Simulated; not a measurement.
# Charge state +1 of I_Cl in NaCl (Fm-3m), part 2 of 2

One charge state (+1) of a substitutional impurity in NaCl (Fm-3m), run in a cell of 54 host atoms with 1 Cl taken out and 1 I put in.

Plane-wave PAW DFT, PBEsol; relaxation and single points of a defect supercell at fixed charge in a uniform background.

So far: The structure; Geometry, PBEsol.

## Step 3: Levels and charges at this geometry

Level of this step: plane-wave PAW DFT, PBEsol; single point of a charged defect supercell on the structure relaxed with PBEsol; PAW set soft_1.

Defect states can disperse in a cell of this size, so the energy is taken again at a 2×2×2 shifted mesh, on the relaxed structure. This run also reports how far each state near the gap is spread, and the spin density at the nuclei.

The sampling is now a 2×2×2 shifted mesh.

qp1_M1.point/input.yaml

```yaml
crystal:
  checkpoint: "../qp1_M1.relax_smeared.run"
  host: checkpoint
total_charge: 1
basis:
  ecutwfc: 420
  xc_grid: 2
hamiltonian:
  xc: pbesol
  pseudopotentials: { kind: paw, paw: { folder: soft_1 }, xc_functional: pbe }
kpoints:
  mp_grid: { grid: [2, 2, 2], shift: [0.5, 0.5, 0.5] }
magnetization:
  spin_polarized: true
  initial_magnetization: 1
  spin_locking: { lock_magnetization: hard }
scf:
  occupations: { method: fermi_dirac, width: 0.01 }
  max_iter: 80
output:
  forces: true
  eigenvalues: true
  charged_corrections:
    epsilon: 2.56
    static_epsilon: 6.02
    defect_position: [0.5, 0.5, 0.5]
  eigenstates: { localisation: true }
  populations: true
  efg: {}
  band_densities: [{ bands: [v1, v1] }, { bands: [c1, c1] }]
  write_density: true
  write_potential: true
  volumetric_format: npy
  elf: true
checkpoint:
  read: "../qp1_M1.relax_smeared.run"
  write: "../qp1_M1.point.run"
  compress: false
  write_wavefunctions: false
  write_every: 100000
```

Run with:

```bash
> dft run input.yaml --threads 4 --pin off --max-ram 7536MiB --backend cpu --events-out ev --progress --plain --runs-dir out
```

Numbers of over 12 decimals in the logs are rounded to 6 here.

The log of the run:

```text
[...]
crystal.checkpoint: the structure is that of <dir>, a `relax` run, at its step 7: its result, under pbesol at a charge of 1 e; 54 atoms read, 0 with a starting moment; crystal.structure_sha256 for this input is
I: output.efg is read without spin–orbit coupling, which moves field gradients at and beside such atoms by some per cent and up to a factor of two; PAW files take it under magnetization.noncollinear and magnetization.spin_orbit
[...]
Crystal: 54 atoms, lattice volume = 1186.628 Å³
Basis set: ecut = 420 eV, 23289 PW (Γ), exchange–correlation on 160×160×160 points (8 copies of the dense FFT grid, shifted against one another)
Bands: 275, of which v1, the nominal top of the filled ones, is band 221 counted from 1 (220 counted from 0)
Symmetry: 1 space group operations
[...]
k-points: 4 of 8 (time reversal used)
[...]
Stability of the state it starts from, as read at its close in the collinear treatment: not read negative (Ritz values of 1 − χ₀K, real part plus size of imaginary part, from 1.0 to 1.1, by its mixing steps under no symmetry); [...]
Starting moments: Σ|m| = 1 μB on 54 of 54 sites; this step starts from the density that it was given
[...]
iter 1 solved again at ethr=6.69e-7 eV; its pass at ethr=3.10e-3 eV (dr2=2.95e-3 eV) is discarded
SCF iter   1: F=—  HF=-74959.568366 eV  |F-HF|=—  |Δ(HF+E_count)|=         —  Δρ=3.06e-4 (↑1.80e-4 ↓3.06e-4)  dr2=3.84e-3  dr2_m=2.20e-4  M=1.000 μB ∫|m|=1.038 μB  β_m=0.30  ethr=6.69e-7  ⟨swp⟩=8.8  Hψ=17025  notcnv=0  defer=69
[...]
spin=Collinear: Resta preconditioning applied to the charge; magnetization (m = ρ↑ − ρ↓) channel mixes plain (no charge-response kernel on spin).
SCF iter   2: F=—  HF=-74959.567774 eV  |F-HF|=—  |Δ(HF+E_count)|=   5.93e-4  Δρ=1.30e-4 (↑1.15e-4 ↓1.30e-4)  dr2=9.56e-4  dr2_m=3.58e-5  M=1.000 μB ∫|m|=1.039 μB  β_m=0.42  ethr=6.69e-7  ⟨swp⟩=3.6  Hψ=2808  notcnv=0  defer=22
[...]
SCF iter   9: F=-74959.568539 eV  HF=-74959.568539 eV  |F-HF|=9.60e-10  |Δ(HF+E_count)|=   6.26e-9  Δρ=2.97e-7 (↑2.24e-7 ↓2.97e-7)  dr2=2.50e-9  dr2_m=2.28e-10  M=1.000 μB ∫|m|=1.039 μB  ethr=8.13e-12  ⟨swp⟩=7.9  Hψ=11542  notcnv=0
SCF 1 converged in 9 iterations: F = -74959.568539 eV  dr2 = 2.50e-9
[...]
SCF converged after 9 iterations
[...]
Magnetization: 1.0000 μB (221.0000 up, 220.0000 down)
Absolute magnetization: 1.0352 μB (∫|ρ↑−ρ↓|, with the PAW one-centre terms)
[...]
Per-site moments (μB) at R_I (Å): [(-2.4309986404048845e-6, 1.124789), (0.00759312, 1.151775), (0.000231976, 1.149902), [... 51 left out ...]
Free energy (F): -74959.568539 eV
[...]
Internal energy: -74959.562279 eV  (E = F + TS)
E sigma→0 (E₀):  -74959.565409 eV
Entropy (-TS):   -0.006260 eV (-0.116 meV/atom)
Fermi energy:    1.496945 (↑ 4.025475, ↓ 1.496944) eV
[...]
--- Forces (eV/Å), atoms counted from 1 ---
  atom   1  Na    -0.00057265     0.00069958    -0.00001743
  atom   2  Cl     0.00074709     0.00089505    -0.00049213
  [... 9 atoms left out ...]
  atom  12  Cl    -0.00129131    -0.00239595     0.00348206
  [... 11 atoms left out ...]
  atom  24  Cl    -0.00237429    -0.00383086     0.00446054
  [... 3 atoms left out ...]
  atom  28  I     -0.00479115    -0.00255983     0.00137307
  atom  29  Na     0.00805339     0.00553704    -0.00308261
  [... 3 atoms left out ...]
  atom  33  Na     0.00450362    -0.00239698     0.00542928
  [... 1 atom left out ...]
  atom  35  Na     0.00137062    -0.00164989    -0.00929627
  [... 8 atoms left out ...]
  atom  44  Cl    -0.00078209     0.00232871    -0.00348625
  atom  45  Na     0.00173763     0.00181771     0.00763448
  [... 1 atom left out ...]
  atom  47  Na    -0.00213422     0.00368036    -0.00453327
  [... 3 atoms left out ...]
  atom  51  Na    -0.00759530    -0.00775179    -0.00017082
  [... 3 atoms left out ...]
  max |Σ_I F_I| component: 9.47e-7 eV/Å
--- PAW observables at the nuclei: V_zz in 10²¹ V/m², potentials from the cell's mean, atoms counted from 1 ---
  [... 22 lines on atoms farther from the defect left out ...]
  atom  12  Cl V_zz =    +3.054769   η = 0.2559   by run symmetry: allowed
            electrostatic potential = -1772.623678 V   contact ρ = 24196.485156 e/Å³   contact ρ_s (e/Å³): all electrons +0.026730, valence +0.053629
  [... 22 lines on atoms farther from the defect left out ...]
  atom  24  Cl V_zz =    +2.871251   η = 0.2716   by run symmetry: allowed
[...]
atom  28  I  V_zz =   -35.042410   η = 0.1703   by run symmetry: allowed
[...]
atom  29  Na V_zz =    -0.116457   η = 0.0300   by run symmetry: allowed
[...]
atom  33  Na V_zz =    -0.118158   η = 0.0731   by run symmetry: allowed
[...]
atom  35  Na V_zz =    -0.117449   η = 0.0417   by run symmetry: allowed
[...]
atom  44  Cl V_zz =    +3.032957   η = 0.2577   by run symmetry: allowed
[...]
atom  45  Na V_zz =    -0.112271   η = 0.0451   by run symmetry: allowed
[...]
atom  47  Na V_zz =    -0.118378   η = 0.0754   by run symmetry: allowed
[...]
atom  51  Na V_zz =    -0.113319   η = 0.0319   by run symmetry: allowed
[...]
--- Charged-cell corrections in eV (Makov–Payne, q = +1.000 e, ε = 2.560 of the electrons, 6.020 with the ions) ---
[...]
E_corr1          = +0.767273  (monopole, q²α_M/2εL)
  F Makov-Payne    = n/a  (the rows are of the electrons' constant alone; dft place-levels tells what screens the charge)
[...]
--- Band table (eV; the first three rows and the last of 8) ---
[...]
[... further k-points left out ...]
--- Löwdin populations: 54 sites ---
  site symbol       q [e]    m [muB]
     0     Na      8.3152    -0.0000
     1     Cl      7.6367     0.0088
  [... 9 atoms left out ...]
    11     Cl      7.6021     0.0636
  [... 11 atoms left out ...]
    23     Cl      7.6039     0.0608
  [... 3 atoms left out ...]
    27      I     17.1754     0.4727
    28     Na      8.3244    -0.0012
  [... 3 atoms left out ...]
    32     Na      8.3243    -0.0012
  [... 1 atom left out ...]
    34     Na      8.3244    -0.0012
  [... 8 atoms left out ...]
    43     Cl      7.6024     0.0631
    44     Na      8.3243    -0.0012
  [... 1 atom left out ...]
    46     Na      8.3243    -0.0012
  [... 3 atoms left out ...]
    50     Na      8.3243    -0.0012
  [... 3 atoms left out ...]
  spilling = 0.002316 (of n_electrons = 441.000000)
--- Band densities, each state counted as filled ---
  window                                       electrons  max residual (eV)  cut levels
  bands: [v1, v1]                    1.000000 + 1.000000             3.1e-7           0
  bands: [c1, c1]                    1.000000 + 1.000000             1.8e-4           0
```

Elapsed: 3.1 min, on 4 threads of Arm Neoverse V2, shared host; peak memory 6 GiB.

Under PBEsol at a 2×2×2 shifted mesh the largest force component on this structure is 0.01 eV/Å.

From eigenstates.tsv, first k-point; energies on the run's zero. The participation number counts the atoms that a state is spread over, of 54; bands count from 0.

```
spin  band  energy (eV)  occupation  participation  largest share on  share
down   213        1.155        1.00           19.9               Cl2   0.10
down   214        1.176        1.00           24.6               Cl8   0.07
down   215        1.176        1.00           24.5               Cl4   0.07
down   216        1.282        1.00           21.9              Cl52   0.07
down   217        1.282        1.00           22.0              Cl48   0.07
down   218        1.418        1.00            4.4               I28   0.44
down   219        1.531        0.03            5.0               I28   0.41
down   220        1.538        0.02            4.9               I28   0.41
down   221        6.665        0.00           53.0               Na7   0.02
down   222        7.883        0.00           53.1               Cl2   0.02
down   223        8.303        0.00           45.6              Cl12   0.04
  up   215        1.153        1.00           25.0               Cl8   0.07
  up   216        1.239        1.00           20.5               I28   0.12
  up   217        1.242        1.00           20.6               I28   0.12
  up   218        1.329        1.00            5.5               I28   0.38
  up   219        1.359        1.00           16.5               I28   0.17
  up   220        1.364        1.00           15.4               I28   0.18
  up   221        6.659        0.00           53.0               Na7   0.02
  up   222        7.876        0.00           53.1               Cl2   0.02
  up   223        8.286        0.00           44.3               I28   0.04
  up   224        8.288        0.00           44.8               I28   0.04
  up   225        8.338        0.00           49.6              Cl30   0.03
```

Valence electrons by atom (Löwdin), nearest atoms first, with the excess over far atoms of the same element, which can also hold differences between inequivalent host sites (the log counts sites from 0):

```
atom  distance from the centre (Å)  electrons  excess
 I28                          0.00     17.175       -
Na29                          3.06      8.324   0.015
Na47                          3.06      8.324   0.015
Na33                          3.06      8.324   0.015
Na35                          3.06      8.324   0.015
Na45                          3.06      8.324   0.015
Na51                          3.06      8.324   0.015
Cl12                          3.91      7.602  -0.037
```

The largest moments in the atoms' spheres: I28 0.33, Cl12 0.06, Cl44 0.06, Cl24 0.05, Cl32 0.05, Cl16 0.05 μB.

Isotropic hyperfine couplings from the contact spin densities (Fermi contact term with core polarisation, no dipolar part), the largest:

```csv
atom,isotope,distance from the centre (Å),contact spin density (e/Å³),A (MHz)
I28,127I,0.00,-0.483,-64.5
Na47,23Na,3.06,-0.0102,-1.8
Na33,23Na,3.06,-0.0102,-1.8
Na35,23Na,3.06,-0.0102,-1.8
Na45,23Na,3.06,-0.0102,-1.8
Na29,23Na,3.06,-0.0102,-1.8
Na51,23Na,3.06,-0.0101,-1.8
Cl12,35Cl,3.91,0.0267,1.7
Cl44,35Cl,3.92,0.0264,1.7
Cl24,35Cl,3.92,0.0248,1.6
```

Spin density in the ac plane at fractional y = 0.500, through the centre, with atoms of Cl and I within 0.45 Å of it.

Values in units of 1e-2 e/Å³, 13 rows by 16 columns, each cell a mean:
```
0.1 0.5 0.3 0.0 0.0 0.0 0.1 0.3 0.1 0.0 0.0 0.0 0.0 0.0 0.0 0.0
0.1 1.7 2.3 0.1 0.0 0.0 0.0 0.6 0.6 0.1 0.0 0.0 0.2 0.1 0.0 0.0
0.0 0.1 0.5 2.7 0.7 0.0 0.0 0.4 0.8 0.1 0.0 0.0 0.0 0.1 0.2 0.0
0.0 0.0 0.1 0.8 0.4 0.0 0.0 0.0 0.3 0.2 0.0 0.0 0.0 0.0 0.1 0.0
0.0 0.0 0.0 0.0 0.0 0.4 1.5 1.1 0.1 0.0 0.0 0.0 0.0 0.0 0.0 0.0
0.1 0.4 0.1 0.1 0.0 0.7 4.0 4.8 0.7 0.1 0.0 0.1 0.4 0.1 0.1 0.0
0.0 0.5 0.5 0.8 0.2 0.1 1.0 1.9 3.9 2.0 0.4 0.0 0.7 0.4 0.8 0.1
0.0 0.0 0.1 0.2 0.2 0.0 0.0 0.4 3.0 4.7 1.4 0.1 0.0 0.0 0.2 0.1
0.0 0.0 0.0 0.0 0.0 0.0 0.0 0.0 0.4 0.9 0.4 0.0 0.0 0.0 0.0 0.0
0.0 0.1 0.1 0.0 0.0 0.0 0.1 0.5 0.2 0.0 0.0 0.3 1.6 0.4 0.0 0.0
0.0 0.1 0.2 0.1 0.0 0.0 0.0 0.5 0.5 0.0 0.0 0.2 1.9 1.0 0.5 0.0
0.0 0.0 0.1 0.2 0.1 0.0 0.0 0.4 0.9 0.2 0.0 0.0 0.0 1.2 2.4 0.4
0.0 0.0 0.0 0.0 0.0 0.0 0.0 0.0 0.1 0.1 0.0 0.0 0.0 0.1 0.3 0.1
```
Columns run along a (11.9 Å), rows up along c (11.9 Å). Atoms in or near the plane, at fractional coordinates: Cl at (0.17, 0.17), Cl at (0.17, 0.50), Cl at (0.17, 0.83), Cl at (0.50, 0.17), I at (0.50, 0.50), Cl at (0.50, 0.83), Cl at (0.83, 0.17), Cl at (0.83, 0.50), Cl at (0.83, 0.83).

Electrostatic potential energy in the ac plane at fractional y = 0.500, through the centre, with atoms of Cl and I within 0.45 Å of it. With pseudopotentials it is smooth inside the atoms' cores, unlike the true potential.

Ten even steps from '0' (-37 eV) to '9' (8 eV), each cell a mean:
```
999999999999999999999999999999999
999889999999998889999999988899999
998522589999984115899999841148999
999500038999994000389999940003899
999830005999998300169999984001699
999986336999999964479999999644799
999999999999999999999999999999999
999999999999999999999999999999999
999999999999999999999999999999999
999889999999975468999999988899999
998412589999850112699999841158999
999400038999961485159999940003899
999830016999985146127999983001699
999986347999999631037999999644799
999999999999999998778999999999999
999999999999999999999999999999999
999999999999999999999999999999999
999889999999998899999999987899999
998412589999984115899999830158999
998400048999994000389999830004899
999830016999998300169999983001699
999986347999999964479999999645899
999999999999999999999999999999999
999999999999999999999999999999999
```
Columns run along a (11.9 Å; values clipped at the 3rd and 97th percentile), rows up along c (11.9 Å). Atoms in or near the plane, at fractional coordinates: Cl at (0.17, 0.17), Cl at (0.17, 0.50), Cl at (0.17, 0.83), Cl at (0.50, 0.17), I at (0.50, 0.50), Cl at (0.50, 0.83), Cl at (0.83, 0.17), Cl at (0.83, 0.50), Cl at (0.83, 0.83).

Valence density in the ac plane at fractional y = 0.500, through the centre, with atoms of Cl and I within 0.45 Å of it. It is the smooth field of the valence electrons, not physical close to the nuclei.

Ten steps, logarithmic in the rise over the least value, from '0' (0 e/Å³) to '9' (13 e/Å³), each cell a mean:
```
000110000000011100000000111000000
012332100000123331000001233320000
013455431000134554310001345543100
012454553100124545531001245455310
001355554200013555542000135555420
000124554210001245442100012444421
000001222100000012221000000122210
000000000000000000000000000000000
001110000000111110000000111000000
012332100001123332100001233320000
013455431000235786320001345543100
013454553100136999632001245455310
001355554200023699842100135555420
000124544210002356642100012454421
000001222100000122322100000122210
000000000000000000111000000000000
001110000000011100000000111000000
012332100000123331000001233320000
013455431000134554310001355543100
013454553100134545531001355455310
001355554200013555542000135555420
000134544210001245442100012444320
000001222100000012221000000122210
000000000000000000000000000000000
```
Columns run along a (11.9 Å), rows up along c (11.9 Å). Atoms in or near the plane, at fractional coordinates: Cl at (0.17, 0.17), Cl at (0.17, 0.50), Cl at (0.17, 0.83), Cl at (0.50, 0.17), I at (0.50, 0.50), Cl at (0.50, 0.83), Cl at (0.83, 0.17), Cl at (0.83, 0.50), Cl at (0.83, 0.83).

From the caveats of place-levels on the PBEsol run of this state at a 2×2×2 shifted mesh, each cut to its opening words:

- charge +1 (1 μB): it parts from the run at its places by a charge that spreads by about 1.8 Å along one vector (1.7 Å or more is wide), by its potential at epsilon 2.56, taken [...]
- charge +1 (1 μB): its alignment with the host at atomic sites is doubtful: the cell is too small to show whether the defect's potential has decayed: take a larger one

## Step 4: Outcome

| Quantity | Value |
| --- | --- |
| charge | +1 |
| total moment | 1.00 μB, locked in the input |
| energy gained in the first finished relaxation of this state as set up | 0.78 eV, from the randomly displaced start |
| largest displacement from the ideal sites | 0.26 Å |
| neighbours of I28 | Na 3.06, Na 3.06, Na 3.06, Na 3.06, Na 3.06, Na 3.06 Å |
| correction by place-levels, image charge and alignment (PBEsol) | 0.49 eV |
| move of I28 off its site | 0.00 Å |
| states at the filling edge | filled in part |
| largest moment in an atom's sphere | 0.33 μB on I28 |

**Reading.** At charge +1 the cell relaxes by 0.78 eV from its start (a figure that depends in part on that start) in its first finished relaxation; after the last one (PBEsol) atoms stand up to 0.26 Å from the ideal sites. place-levels (PBEsol) holds charge +1 at 1 μB, and puts (+1/0) at 0.06 eV above the valence top, with a gap of 5.01 eV. The energy fell by 0.784 eV from the randomly displaced start; against the sites as typed, Na35 ends farthest off, by 0.26 Å, once the mean shift is taken out. Against a neutral run at the same places, place-levels reads the difference in charge as wide (1.78 Å where it is widest against the cell, wide from 1.68 Å); the carrier so read can be that of either run. Under PBEsol at a 2×2×2 shifted mesh, some levels at the filling edge are filled in part, under a smearing of 0.01 eV. Fixed occupations did not converge here, and a width of 0.01 eV did. Limits: PBEsol makes the gap too small and tends to spread out bound carriers; spin–orbit coupling, which can matter with heavy atoms, is left out.

[Logs are printed without paths, hosts, clocks, repeated set-up lines and the standing remarks that a program may print on its own settings, such as how far it seeks lower states.]

[Hosts, paths, dates, database ids (printed as entryN), source tags and the programs' standing remarks are cut or masked in the printed files.]

[A defect's name tells the site on which it was built; relaxed atoms can leave that site.]

[For some hosts the program warned that the k-mesh of the response run may be too coarse for force constants and the static dielectric constant; such warnings are not shown here.]
